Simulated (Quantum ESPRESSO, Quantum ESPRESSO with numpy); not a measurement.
# What limits the mobility in LiBr, part 2 of 2

Estimate the carrier mobilities of LiBr from masses, dielectric constants, phonons and deformation potentials.

Quantum ESPRESSO 7.5; DFT LDA, scalar-relativistic, plane waves, PseudoDojo norm-conserving pseudopotentials.

So far, mean eps_0 (ions relaxed, fixed cell): step 6 (modes, infrared intensities and the static constant) 21.0.

**8. Models fed with these numbers**

The masses and dielectric data now enter closed formulas: Feynman's polaron for polar coupling, and, with the potentials and the stiffness, relaxation times for acoustic, polar and impurity scattering.

This step: DFT LDA, scalar-relativistic, plane waves, PseudoDojo norm-conserving pseudopotentials (Quantum ESPRESSO with numpy post-processing).

Numbers from this step:

```yaml
electron_hydrogenic_level: 10.4 meV, effective-mass donor or acceptor, conductivity mass and static constant
electron_bohr_radius: 33 Å
hole_hydrogenic_level: 32.4 meV, effective-mass donor or acceptor, conductivity mass and static constant
hole_bohr_radius: 10.6 Å
wannier_exciton_binding: 283, 7.85 meV, with eps_inf and with eps_static
```

Parabolic valleys; elastic rates added, polar scattering with in-scattering (Rode's ladder). Electrons at 300 K, model:

```
n = N_ionised (cm^-3)  mobility (cm²/Vs)  |S| (uV/K)  conductivity (S/cm)  power factor (uW/cm K²)
              1.00e15               55.3         908              0.00886                   0.0073
              1.00e16               55.2         709               0.0885                   0.0445
              1.00e17               54.5         512                0.873                    0.229
              1.00e18                 51         320                 8.17                    0.836
              1.00e19               44.1         155                 70.7                     1.71
              1.00e20               63.4          46                 1020                     2.15
```

Isotropic Froehlich model, one effective LO mode; binding, v, w, mass and radius near 0 K, while the mobility takes v and w at 300 K. Polarons, by row:

```
 carrier  Froehlich alpha  alpha hw (meV)  Feynman binding energy (meV)    v     w  model mass v²/w² (band masses)  radius (Å)  Hellwarth mobility at 300 K (cm²/Vs)
electron             2.59             100                           104  3.3  2.57                            1.64        26.1                                  24.7
    hole              6.3             244                           277    5  1.73                            8.33         5.8                                  1.09
```

300 K, model. The mobility, electron, mobility by carriers:

```
carriers (cm^-3)  mobility, electron, mobility (cm²/Vs)
          1.0e15                                   55.3
          1.0e16                                   55.2
          1.0e17                                   54.5
          1.0e18                                     51
          1.0e19                                   44.1
          1.0e20                                   63.4
```

Models at n = N_ionised = 1e16 cm^-3; no intervalley or optical deformation scattering. Electron mobility against temperature; values in cm²/Vs:

```
temperature (K)  Hellwarth polaron  acoustic  polar optical  impurity  total
            100                242     23000           1730     42300   1460
            150               73.5     12500            337     68300    321
            200               41.9      8130            139     96800    136
            300               24.7      4430           56.1     1.6e5   55.2
            400               19.2      2880           36.2     2.3e5   35.7
            500               16.5      2060           28.3     3.1e5   27.8
            700               13.7      1240           21.5     4.7e5   21.1
```

Models at n = N_ionised = 1e16 cm^-3; no intervalley or optical deformation scattering. Hole mobility, Hellwarth polaron against temperature:

```
temperature (K)  hole mobility, Hellwarth polaron (cm²/Vs)
            100                                       13.5
            150                                       3.64
            200                                        1.9
            300                                       1.09
            400                                      0.918
            500                                      0.863
            700                                      0.831
```

Formulas: α = (e²/4πε₀ħ)(1/ε∞ − 1/ε₀)√(m/2ħω) with the density-of-states mass of one valley; Feynman's variational v and w at temperature (Ōsaka), with Hellwarth's mobility on the conductivity mass; acoustic rate ∝ D² kT g(E)/C; Brooks–Herring impurities; elastic rates added at each energy, and the polar term solved with its in-scattering on Rode's ladder of energies E ± ħω; hydrogenic level 13.6 eV · m/ε₀² on the conductivity mass.

The models took:

| Item | Value |
| --- | --- |
| masses from | DFT LDA, scalar-relativistic, plane waves, PseudoDojo norm-conserving pseudopotentials  |
| coupling from | DFT LDA, scalar-relativistic, plane waves, PseudoDojo norm-conserving pseudopotentials  |
| ε∞ | 3.504  |
| ε static | 21.03  |
| LO energy | 38.68 meV, effective (Hellwarth-Biaggio B) |
| longitudinal modulus | 40.3 GPa |
| potential reference | deepest semicore band  |
| electron DOS mass | 0.337 m_e, one valley and band |
| electron conductivity mass | 0.337 m_e |
| electron valleys or bands | 1  |
| electron deformation potential | 2.91 eV (0.5 at least) |
| hole DOS mass | 2 m_e, one valley and band |
| hole conductivity mass | 1.05 m_e |
| hole valleys or bands | 12  |

**9. Results**

| Property | Result |
| --- | --- |
| electron polaron | α = 2.59, binding 104 meV, Hellwarth mobility (polar modes) 24.7 cm²/Vs at 300 K |
| hole polaron | α = 6.3, binding 277 meV, Hellwarth mobility (polar modes) 1.09 cm²/Vs at 300 K |
| electron mobility, model, 300 K, 1e17 cm⁻³ | 54.5 cm²/Vs |
| electron hydrogenic level | 10.4 meV, effective-mass donor or acceptor, conductivity mass and static constant |
| electron bohr radius | 33 Å |
| hole hydrogenic level | 32.4 meV, effective-mass donor or acceptor, conductivity mass and static constant |
| hole bohr radius | 10.6 Å |
| Wannier exciton binding | 283, 7.85 meV, with eps_inf and with eps_static |

The electron couples with intermediate strength, and forms a large polaron of raised mass. The hole couples strongly (α over 6): the continuum model fails near the lattice spacing, and a small polaron is likely. No relaxation-time mobility is given for the hole: its polar coupling is too strong for a scattering picture. The continuum model cannot tell whether a carrier traps itself on a few atoms, as holes do in many halides and oxides. Two models stand side by side: the polaron model dresses the carrier and counts polar modes alone, while the relaxation-time model keeps the bare mass and adds acoustic and impurity scattering, so their mobilities need not agree. Hellwarth's formula also reads low where kT is well under the phonon energy, by about 3kT/2ħω. For electrons at 300 K and 1e16 cm⁻³ the polar optical scattering limits the model's mobility. These are closed-form models on parabolic, isotropic bands, good for trends. They leave out intervalley, optical deformation and piezoelectric scattering, so where polar coupling is weak the mobilities can be several times too high, for holes up to ten times. Semilocal functionals usually give gaps that are too small, and light masses that are too light along with them. Spin–orbit coupling is left out, which can shift and split bands of the heavier elements.

Wall times in the study that this comes from, which may hold more runs than are used here (LDA, LiBr, 2 atoms, cutoff 74 Ry), on shared hosts:

| program | run | k-mesh | hardware | runs | wall time |
| --- | --- | --- | --- | --- | --- |
| Quantum ESPRESSO's pw.x | SCF | 8×8×8 | 4 MPI ranks of Intel Xeon Platinum 8259CL at 2.50GHz (Skylake/Cascade Lake) | 1 | 5 s |
| Quantum ESPRESSO's pw.x | bands at fixed density | – | 4 MPI ranks of Intel Xeon Platinum 8259CL at 2.50GHz (Skylake/Cascade Lake) | 1 | 26 s |
| Quantum ESPRESSO's ph.x | phonons by linear response | 8×8×8 | 4 MPI ranks of Intel Xeon Platinum 8259CL at 2.50GHz (Skylake/Cascade Lake) | 1 | 61 s |
| Quantum ESPRESSO's dynmat.x | zone-centre modes, IR and Raman | 8×8×8 | 1 thread of Intel Xeon Platinum 8259CL at 2.50GHz (Skylake/Cascade Lake) | 2 | 0.6 s each |

Each time is that of one step. Some steps read the files of earlier runs, which need not all be listed here.

[Launcher and loader lines and one remark on files are left out of these logs.]

[Logs are printed without paths, hosts, clocks, repeated set-up lines and the standing remarks that a program may print on its own settings, such as how far it seeks lower states.]

[Hosts, paths, dates, database ids (printed as entryN), source tags and the programs' standing remarks are cut or masked in the printed files.]
